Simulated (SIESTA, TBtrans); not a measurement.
# Green-function transport: point contact of two Ag(111) tips, apexes (Ag and Ag) 2.78 Å apart as built, 3 x 3 cell, first of a series, part 3 of 4

The experiment to be met: in break junctions of the monovalent metals, Ag among them, the last plateau before tunnelling lies close to 1 G0 and is taken as a one-atom contact (Quantum properties of atomic-sized conductors (review, 2002), arXiv cond-mat/0208239). Aim: the trend of the conductance over a series that starts from point contact of two Ag(111) tips, apexes (Ag and Ag) 2.78 Å apart as built, 3 x 3 cell. The current runs along the third cell vector; the first and last atoms are layers of the leads.

SIESTA 5.4.2 and TBtrans 5.4.2; PBE, numerical atomic orbitals (SZP), PseudoDojo norm-conserving files converted to PSML; Green functions with half-infinite leads (the session's first sound run).

So far, transmission at the Fermi level: step 4 (transmission at zero bias, case apex distance 2.78 Å) 0.952; step 6 (another cell, case apex distance 2.93 Å) 0.934. Also open channels of the lead: step 4 7.69.

### Step 8. T(E) at 0 V, case apex distance 3.33 Å

This step: PBE, numerical atomic orbitals (SZP), PseudoDojo norm-conserving files converted to PSML; Hamiltonian of the periodic cell between leads' self-energies (TBtrans 5.4.2).

Contents of TBT.fdf:

```
TS.Voltage 0 eV
TBT.HS DEV.TSHS
%block TBT.k
  4 0 0 0.0
  0 4 0 0.0
  0 0 1 0.0
%endblock TBT.k
%block TBT.Contour.line
  from -1.02 eV to 1.02 eV
  delta 0.04 eV
  method mid-rule
%endblock TBT.Contour.line
TBT.T.Bulk true
TBT.DOS.Gf true
TBT.T.Eig 3
TBT.Elecs.Eta 0.0001 eV
%include DEV.fdf
```

Run with:

```console
OMP_NUM_THREADS=1 mpirun -n 8 tbtrans TBT.fdf > s2.tbt0.out
```

Output:

```text
[set-up: chosen lines alone; mixer, timer, moment and ruler lines and repeats of a warning are left out throughout]
                           *  WELCOME TO TBtrans  *
reinit: Reading from file TBT.fdf
reinit: System Label: DEV
tbt: Number of transport k-points = 10
tbt: Electronic temperature (reference)             =  300.0000 K
tbt: No applied bias
tbt:           >> Electrodes <<
tbt: >> Left
tbt:   Chemical shift                               =    0.000000 eV
tbt:   Electronic temperature                       =  300.000000 K
[...]
tbt:   Electronic temperature                       =  300.000000 K
tbt:   Electrode self-energy imaginary Eta          =  0.1000E-03 eV
ts:              >> TBtrans contour <<
 Left principal cell is perfect!
 Right principal cell is perfect!
Region (17): [A]-device
  [ 28 -- 44 ]
  [ 1 -- 27 ]
  [ 28 -- 31 ]
  [ 45 -- 71 ]
  [ 32 -- 44 ]
Region (2): [TRI] device region
tbt: [memory] sum of electrode and sparse: 19.678 MB
tbt: Estimated file size of DEV.TBT.nc: 1.818 MB
[...]
Currents (ensure entire Fermi function window):
Left -> Right, V [V] / I [A]:  0.00000     V /  0.00000     A
Left -> Right, V [V] / P [W]:  0.00000     V /  0.00000     W
```

Elapsed: 5.1 min, on 8 MPI ranks of Intel Xeon at 2.70GHz, shared host; peak memory 0.74 GiB.

One spin. Transmission against energy, zero at the Fermi level:

energy (eV), transmission and a bar from the least value:
```
   -1.000      0.313 
   -0.920      0.325 #
   -0.880      0.352 ##
   -0.800      0.414 #####
   -0.720      0.478 #########
   -0.640      0.539 ############
   -0.600      0.569 ##############
   -0.520      0.625 #################
   -0.440      0.681 ####################
   -0.360      0.732 ######################
   -0.320      0.750 #######################
   -0.240      0.787 #########################
   -0.160      0.778 #########################
   -0.120      0.785 #########################
   -0.040      0.808 ##########################
    0.000      0.819 ###########################
    0.040      0.830 ############################
    0.120      0.848 #############################
    0.160      0.854 #############################
    0.240      0.859 #############################
    0.320      0.763 ########################
    0.360      0.771 #########################
    0.440      0.801 ##########################
    0.520      0.817 ###########################
    0.600      0.819 ###########################
    0.640      0.816 ###########################
    0.720      0.808 ###########################
    0.800      0.805 ##########################
    0.880      0.809 ###########################
    0.920      0.815 ###########################
    1.000      0.873 ##############################
```

The conductance is 0.819 G0, 14 % under that of the case apex distance 2.78 Å. At the Fermi level one eigenchannel carries it, with T = 0.82 (means over the transverse mesh).

### Step 9. The junction at zero bias, case apex distance 3.83 Å

This step: PBE, numerical atomic orbitals (SZP), PseudoDojo norm-conserving files converted to PSML; periodic run of the junction (SIESTA 5.4.2).

Changed here: apex distance 3.83 Å.

Contents of DEV.fdf:

```
SystemLabel DEV
NumberOfAtoms 71
NumberOfSpecies 1
%block ChemicalSpeciesLabel
  1 47 Ag
%endblock ChemicalSpeciesLabel
LatticeConstant 1.0 Ang
%block LatticeVectors
  8.803479 0.000000 0.000000
  4.401740 7.624037 0.000000
  0.000000 0.000000 27.550436
%endblock LatticeVectors
AtomicCoordinatesFormat Ang
%block AtomicCoordinatesAndAtomicSpecies
  0.000000 0.000000 1.198002 1
  1.467247 2.541346 1.198002 1
  2.934493 5.082691 1.198002 1
  2.934493 0.000000 1.198002 1
  4.401740 2.541346 1.198002 1
  5.868986 5.082691 1.198002 1
  5.868986 0.000000 1.198002 1
  7.336233 2.541346 1.198002 1
  8.803479 5.082691 1.198002 1
  1.467247 0.847115 3.594005 1
  2.934493 3.388461 3.594005 1
  4.401740 5.929806 3.594005 1
  4.401740 0.847115 3.594005 1
  5.868986 3.388461 3.594005 1
  7.336233 5.929806 3.594005 1
  7.336233 0.847115 3.594005 1
  8.803479 3.388461 3.594005 1
  10.270726 5.929806 3.594005 1
  2.934493 1.694230 5.990009 1
  4.401740 4.235576 5.990009 1
  5.868986 6.776922 5.990009 1
  5.868986 1.694230 5.990009 1
  7.336233 4.235576 5.990009 1
  8.803479 6.776922 5.990009 1
  8.803479 1.694230 5.990009 1
  10.270726 4.235576 5.990009 1
  11.737973 6.776922 5.990009 1
  4.401740 2.541346 8.386013 1
  7.336233 2.541346 8.386013 1
  5.868986 5.082691 8.386013 1
  5.868986 3.388461 10.662216 1
  5.868986 3.388461 14.492216 1
  4.401740 2.541346 16.768420 1
  7.336233 2.541346 16.768420 1
  5.868986 5.082691 16.768420 1
  2.934493 1.694230 19.164423 1
  4.401740 4.235576 19.164423 1
  5.868986 6.776922 19.164423 1
  5.868986 1.694230 19.164423 1
  7.336233 4.235576 19.164423 1
  8.803479 6.776922 19.164423 1
  8.803479 1.694230 19.164423 1
  10.270726 4.235576 19.164423 1
  11.737973 6.776922 19.164423 1
  0.000000 0.000000 21.560427 1
  1.467247 2.541346 21.560427 1
  2.934493 5.082691 21.560427 1
  2.934493 0.000000 21.560427 1
  4.401740 2.541346 21.560427 1
  5.868986 5.082691 21.560427 1
  5.868986 0.000000 21.560427 1
  7.336233 2.541346 21.560427 1
  8.803479 5.082691 21.560427 1
  1.467247 0.847115 23.956430 1
  2.934493 3.388461 23.956430 1
  4.401740 5.929806 23.956430 1
  4.401740 0.847115 23.956430 1
  5.868986 3.388461 23.956430 1
  7.336233 5.929806 23.956430 1
  7.336233 0.847115 23.956430 1
  8.803479 3.388461 23.956430 1
  10.270726 5.929806 23.956430 1
  2.934493 1.694230 26.352434 1
  4.401740 4.235576 26.352434 1
  5.868986 6.776922 26.352434 1
  5.868986 1.694230 26.352434 1
  7.336233 4.235576 26.352434 1
  8.803479 6.776922 26.352434 1
  8.803479 1.694230 26.352434 1
  10.270726 4.235576 26.352434 1
  11.737973 6.776922 26.352434 1
%endblock AtomicCoordinatesAndAtomicSpecies
XC.Functional GGA
XC.Authors PBE
PAO.BasisSize SZP
PAO.EnergyShift 0.01 Ry
PAO.SplitNorm 0.15
Mesh.Cutoff 300 Ry
ElectronicTemperature 300 K
Spin non-polarized
MaxSCFIterations 200
SCF.MustConverge true
SCF.DM.Tolerance 0.0001
SCF.H.Tolerance 0.001 eV
SCF.Mixer.Method Pulay
SCF.Mixer.Weight 0.05
SCF.Mixer.History 10
WriteMullikenPop 1
%block kgrid.MonkhorstPack
  4 0 0 0.0
  0 4 0 0.0
  0 0 2 0.0
%endblock kgrid.MonkhorstPack
%block TS.Elecs
  Left
  Right
%endblock TS.Elecs
%block TS.Elec.Left
  HS ELEC.TSHS
  DM-init bulk
  chemical-potential Left
  semi-inf-direction -A3
  electrode-position 1
  bulk true
  Eta 0.0001 eV
  Out-of-core false
  tbt.Out-of-core false
%endblock TS.Elec.Left
%block TS.Elec.Right
  HS ELEC.TSHS
  DM-init bulk
  chemical-potential Right
  semi-inf-direction +A3
  electrode-position end -1
  bulk true
  Eta 0.0001 eV
  Out-of-core false
  tbt.Out-of-core false
%endblock TS.Elec.Right
%block TS.ChemPots
  Left
  Right
%endblock TS.ChemPots
%block TS.ChemPot.Left
  mu V/2
  contour.eq
    begin
      C-Left
      T-Left
    end
%endblock TS.ChemPot.Left
%block TS.Contour.C-Left
  part circle
  from -110.0 eV + V/2 to -10 kT + V/2
  points 40
  method g-legendre
%endblock TS.Contour.C-Left
%block TS.Contour.T-Left
  part tail
  from prev to inf
  points 10
  method g-fermi
%endblock TS.Contour.T-Left
%block TS.ChemPot.Right
  mu -V/2
  contour.eq
    begin
      C-Right
      T-Right
    end
%endblock TS.ChemPot.Right
%block TS.Contour.C-Right
  part circle
  from -110.0 eV - V/2 to -10 kT - V/2
  points 40
  method g-legendre
%endblock TS.Contour.C-Right
%block TS.Contour.T-Right
  part tail
  from prev to inf
  points 10
  method g-fermi
%endblock TS.Contour.T-Right
TS.Elecs.Neglect.Principal true
TS.Contours.Eq.Pole 2.5 eV
%block TS.Contours.nEq
  neq
%endblock TS.Contours.nEq
%block TS.Contour.nEq.neq
  part line
  from -|V|/2 - 5 kT to |V|/2 + 5 kT
  delta 0.02 eV
  method mid-rule
%endblock TS.Contour.nEq.neq
SaveElectrostaticPotential true
DM.UseSaveDM true
SolutionMethod diagon
TS.HS.Save true
```

Run with:

```console
OMP_NUM_THREADS=1 mpirun -n 8 siesta DEV.fdf > s3.scf0.out
```

Output:

```text
[...]
initatomlists: Number of atoms, orbitals, and projectors:     71   923  1278
siesta: k-grid: Number of k-points = 23
Attempting to read DM from file... Failed...
InitMesh: MESH = 80 x 80 x 288 = 1843200
[...]
iscf     Eharris(eV)        E_KS(eV)     FreeEng(eV)     dDmax    Ef(eV) dHmax(eV)
[...]
scf:   18  -299382.088326  -299382.088269  -299382.140352  0.000128 -2.531995  0.008208
   scf:   19  -299382.088313  -299382.088291  -299382.140361  0.000054 -2.532523  0.005167
   scf:   20  -299382.088315  -299382.088303  -299382.140366  0.000052 -2.533111  0.002245
   scf:   21  -299382.088317  -299382.088311  -299382.140368  0.000034 -2.533405  0.000907
[...]
SCF Convergence by DM+H criterion
max |DM_out - DM_in|         :     0.0000339112
max |H_out - H_in|      (eV) :     0.0009071744
SCF cycle converged after 21 iterations
siesta:         Total = -299382.088311
siesta:         Fermi =      -2.533405
dhscf: Vacuum level (max, mean) =    1.098638    0.792507 eV
Job completed
```

Wall time 6.6 min (8 MPI ranks); peak memory 2 GiB.

Counted from each run's Fermi level, the end layer's on-site energies lie 0.16 eV from those of the bulk electrode, which is much: features of T(E) can be displaced by as much.

### Step 10. T(E) at 0 V, case apex distance 3.83 Å

This step: PBE, numerical atomic orbitals (SZP), PseudoDojo norm-conserving files converted to PSML; Hamiltonian of the periodic cell between leads' self-energies (TBtrans 5.4.2).

TBT.fdf is that of step 8.

Run with:

```console
OMP_NUM_THREADS=1 mpirun -n 8 tbtrans TBT.fdf > s3.tbt0.out
```

Output:

```text
[set-up: chosen lines alone; mixer, timer, moment and ruler lines and repeats of a warning are left out throughout]
                           *  WELCOME TO TBtrans  *
reinit: Reading from file TBT.fdf
reinit: System Label: DEV
tbt: Number of transport k-points = 10
tbt: Electronic temperature (reference)             =  300.0000 K
tbt: No applied bias
tbt:           >> Electrodes <<
tbt: >> Left
tbt:   Chemical shift                               =    0.000000 eV
tbt:   Electronic temperature                       =  300.000000 K
[...]
tbt:   Electronic temperature                       =  300.000000 K
tbt:   Electrode self-energy imaginary Eta          =  0.1000E-03 eV
ts:              >> TBtrans contour <<
 Left principal cell is perfect!
 Right principal cell is perfect!
Region (17): [A]-device
  [ 28 -- 44 ]
  [ 1 -- 27 ]
  [ 28 -- 31 ]
  [ 45 -- 71 ]
  [ 32 -- 44 ]
Region (2): [TRI] device region
tbt: [memory] sum of electrode and sparse: 19.666 MB
tbt: Estimated file size of DEV.TBT.nc: 1.818 MB
[...]
Currents (ensure entire Fermi function window):
Left -> Right, V [V] / I [A]:  0.00000     V /  0.00000     A
Left -> Right, V [V] / P [W]:  0.00000     V /  0.00000     W
```

Run time: 4.5 min. Hardware: 8 MPI ranks; peak memory 0.74 GiB.

One spin. Transmission against energy, zero at the Fermi level:

```
energy (eV)  transmission
     -1.000         0.143
     -0.920         0.148
     -0.880         0.162
     -0.800         0.196
     -0.720         0.235
     -0.640         0.276
     -0.600         0.298
     -0.520         0.342
     -0.440         0.390
     -0.360         0.441
     -0.320         0.462
     -0.240         0.511
     -0.160         0.515
     -0.120         0.522
     -0.040         0.553
      0.000         0.570
      0.040         0.586
      0.120         0.616
      0.160         0.629
      0.240         0.650
      0.320         0.570
      0.360         0.570
      0.440         0.592
      0.520         0.607
      0.600         0.613
      0.640         0.615
      0.720         0.619
      0.800         0.625
      0.880         0.634
      0.920         0.640
      1.000         0.666
```

The conductance is 0.570 G0, 0.60 times that of the case apex distance 2.78 Å. At the Fermi level one eigenchannel carries it, with T = 0.57 (means over the transverse mesh). By hand: Mott's formula S = −(π²k²T/3e) d ln T/dE has the factor 7.33 µV/K × eV at 300 K; T(−0.05 eV) = 0.5492 and T(+0.05 eV) = 0.5898 give a slope of 0.713 per eV and S ≈ -5.23 µV/K, against -5.05 from the full integral.

### Step 11. The junction at zero bias, case apex distance 4.43 Å

This step: PBE, numerical atomic orbitals (SZP), PseudoDojo norm-conserving files converted to PSML; periodic run of the junction (SIESTA 5.4.2).

Changed here: apex distance 4.43 Å.

Edit DEV.fdf of step 9 so:

```diff
@@ -10,3 +10,3 @@
   4.401740 7.624037 0.000000
-  0.000000 0.000000 27.550436
+  0.000000 0.000000 28.150436
 %endblock LatticeVectors
@@ -45,42 +45,42 @@
   5.868986 3.388461 10.662216 1
-  5.868986 3.388461 14.492216 1
-  4.401740 2.541346 16.768420 1
-  7.336233 2.541346 16.768420 1
-  5.868986 5.082691 16.768420 1
-  2.934493 1.694230 19.164423 1
-  4.401740 4.235576 19.164423 1
-  5.868986 6.776922 19.164423 1
-  5.868986 1.694230 19.164423 1
-  7.336233 4.235576 19.164423 1
-  8.803479 6.776922 19.164423 1
-  8.803479 1.694230 19.164423 1
-  10.270726 4.235576 19.164423 1
-  11.737973 6.776922 19.164423 1
-  0.000000 0.000000 21.560427 1
-  1.467247 2.541346 21.560427 1
-  2.934493 5.082691 21.560427 1
-  2.934493 0.000000 21.560427 1
-  4.401740 2.541346 21.560427 1
-  5.868986 5.082691 21.560427 1
-  5.868986 0.000000 21.560427 1
-  7.336233 2.541346 21.560427 1
-  8.803479 5.082691 21.560427 1
-  1.467247 0.847115 23.956430 1
-  2.934493 3.388461 23.956430 1
-  4.401740 5.929806 23.956430 1
-  4.401740 0.847115 23.956430 1
-  5.868986 3.388461 23.956430 1
-  7.336233 5.929806 23.956430 1
-  7.336233 0.847115 23.956430 1
-  8.803479 3.388461 23.956430 1
-  10.270726 5.929806 23.956430 1
-  2.934493 1.694230 26.352434 1
-  4.401740 4.235576 26.352434 1
-  5.868986 6.776922 26.352434 1
-  5.868986 1.694230 26.352434 1
-  7.336233 4.235576 26.352434 1
-  8.803479 6.776922 26.352434 1
-  8.803479 1.694230 26.352434 1
-  10.270726 4.235576 26.352434 1
-  11.737973 6.776922 26.352434 1
+  5.868986 3.388461 15.092216 1
+  4.401740 2.541346 17.368420 1
+  7.336233 2.541346 17.368420 1
+  5.868986 5.082691 17.368420 1
+  2.934493 1.694230 19.764423 1
+  4.401740 4.235576 19.764423 1
+  5.868986 6.776922 19.764423 1
+  5.868986 1.694230 19.764423 1
+  7.336233 4.235576 19.764423 1
+  8.803479 6.776922 19.764423 1
+  8.803479 1.694230 19.764423 1
+  10.270726 4.235576 19.764423 1
+  11.737973 6.776922 19.764423 1
+  0.000000 0.000000 22.160427 1
+  1.467247 2.541346 22.160427 1
+  2.934493 5.082691 22.160427 1
+  2.934493 0.000000 22.160427 1
+  4.401740 2.541346 22.160427 1
+  5.868986 5.082691 22.160427 1
+  5.868986 0.000000 22.160427 1
+  7.336233 2.541346 22.160427 1
+  8.803479 5.082691 22.160427 1
+  1.467247 0.847115 24.556430 1
+  2.934493 3.388461 24.556430 1
+  4.401740 5.929806 24.556430 1
+  4.401740 0.847115 24.556430 1
+  5.868986 3.388461 24.556430 1
+  7.336233 5.929806 24.556430 1
+  7.336233 0.847115 24.556430 1
+  8.803479 3.388461 24.556430 1
+  10.270726 5.929806 24.556430 1
+  2.934493 1.694230 26.952434 1
+  4.401740 4.235576 26.952434 1
+  5.868986 6.776922 26.952434 1
+  5.868986 1.694230 26.952434 1
+  7.336233 4.235576 26.952434 1
+  8.803479 6.776922 26.952434 1
+  8.803479 1.694230 26.952434 1
+  10.270726 4.235576 26.952434 1
+  11.737973 6.776922 26.952434 1
 %endblock AtomicCoordinatesAndAtomicSpecies
```

Run with:

```console
OMP_NUM_THREADS=1 mpirun -n 8 siesta DEV.fdf > s4.scf0.out
```

Output:

```text
[...]
initatomlists: Number of atoms, orbitals, and projectors:     71   923  1278
siesta: k-grid: Number of k-points = 23
Attempting to read DM from file... Failed...
InitMesh: MESH = 80 x 80 x 300 = 1920000
[...]
iscf     Eharris(eV)        E_KS(eV)     FreeEng(eV)     dDmax    Ef(eV) dHmax(eV)
[...]
scf:   20  -299381.848794  -299381.848791  -299381.902326  0.000061 -2.517717  0.001946
   scf:   21  -299381.848797  -299381.848794  -299381.902327  0.000017 -2.517890  0.001406
   scf:   22  -299381.848801  -299381.848798  -299381.902328  0.000021 -2.518085  0.001222
   scf:   23  -299381.848815  -299381.848806  -299381.902329  0.000030 -2.518221  0.000592
[...]
SCF Convergence by DM+H criterion
max |DM_out - DM_in|         :     0.0000303657
max |H_out - H_in|      (eV) :     0.0005923654
SCF cycle converged after 23 iterations
siesta:         Total = -299381.848806
siesta:         Fermi =      -2.518221
dhscf: Vacuum level (max, mean) =    1.077880    0.686878 eV
Job completed
```

Run time: 6.7 min. Hardware: 8 MPI ranks; peak memory 2 GiB.

Counted from each run's Fermi level, the end layer's on-site energies lie 0.16 eV from those of the bulk electrode, which is much: features of T(E) can be displaced by as much.

### Step 12. Transmission at zero bias, case apex distance 4.43 Å

This step: PBE, numerical atomic orbitals (SZP), PseudoDojo norm-conserving files converted to PSML; Hamiltonian of the periodic cell between leads' self-energies (TBtrans 5.4.2).

TBT.fdf is that of step 10.

Run with:

```console
OMP_NUM_THREADS=1 mpirun -n 8 tbtrans TBT.fdf > s4.tbt0.out
```

Output:

```text
[set-up: chosen lines alone; mixer, timer, moment and ruler lines and repeats of a warning are left out throughout]
                           *  WELCOME TO TBtrans  *
reinit: Reading from file TBT.fdf
reinit: System Label: DEV
tbt: Number of transport k-points = 10
tbt: Electronic temperature (reference)             =  300.0000 K
tbt: No applied bias
tbt:           >> Electrodes <<
tbt: >> Left
tbt:   Chemical shift                               =    0.000000 eV
tbt:   Electronic temperature                       =  300.000000 K
[...]
tbt:   Electronic temperature                       =  300.000000 K
tbt:   Electrode self-energy imaginary Eta          =  0.1000E-03 eV
ts:              >> TBtrans contour <<
 Left principal cell is perfect!
 Right principal cell is perfect!
Region (17): [A]-device
  [ 28 -- 44 ]
  [ 1 -- 27 ]
  [ 28 -- 31 ]
  [ 45 -- 71 ]
  [ 32 -- 44 ]
Region (2): [TRI] device region
tbt: [memory] sum of electrode and sparse: 19.666 MB
tbt: Estimated file size of DEV.TBT.nc: 1.818 MB
[...]
Currents (ensure entire Fermi function window):
Left -> Right, V [V] / I [A]:  0.00000     V /  0.00000     A
Left -> Right, V [V] / P [W]:  0.00000     V /  0.00000     W
```

Wall time 4 min (8 MPI ranks); peak memory 0.74 GiB.

One spin. Table of transmission by energy, zero at the Fermi level:

```
energy (eV)  transmission
     -1.000        0.0525
     -0.920        0.0522
     -0.800        0.0700
     -0.720        0.0856
     -0.600         0.112
     -0.520         0.133
     -0.440         0.157
     -0.320         0.197
     -0.240         0.229
     -0.160         0.232
     -0.040         0.259
      0.000         0.271
      0.040         0.284
      0.160         0.320
      0.240         0.341
      0.280         0.346
      0.320         0.296
      0.440         0.312
      0.520         0.325
      0.600         0.336
      0.720         0.351
      0.800         0.361
      0.920         0.379
      1.000         0.388
```

The conductance is 0.272 G0, 0.29 times that of the case apex distance 2.78 Å. At the Fermi level one eigenchannel carries it, with T = 0.27 (means over the transverse mesh). The thermopower is negative, since T(E) rises through the Fermi level.

(Part 3 of 4 ends here.)

[Logs are printed without paths, hosts, clocks, repeated set-up lines and the standing remarks that a program may print on its own settings, such as how far it seeks lower states.]

[Hosts, paths, dates, database ids (printed as entryN), source tags and the programs' standing remarks are cut or masked in the printed files.]

[The hand estimate by Mott's formula is printed only where it lies within 25 % of the full integral.]
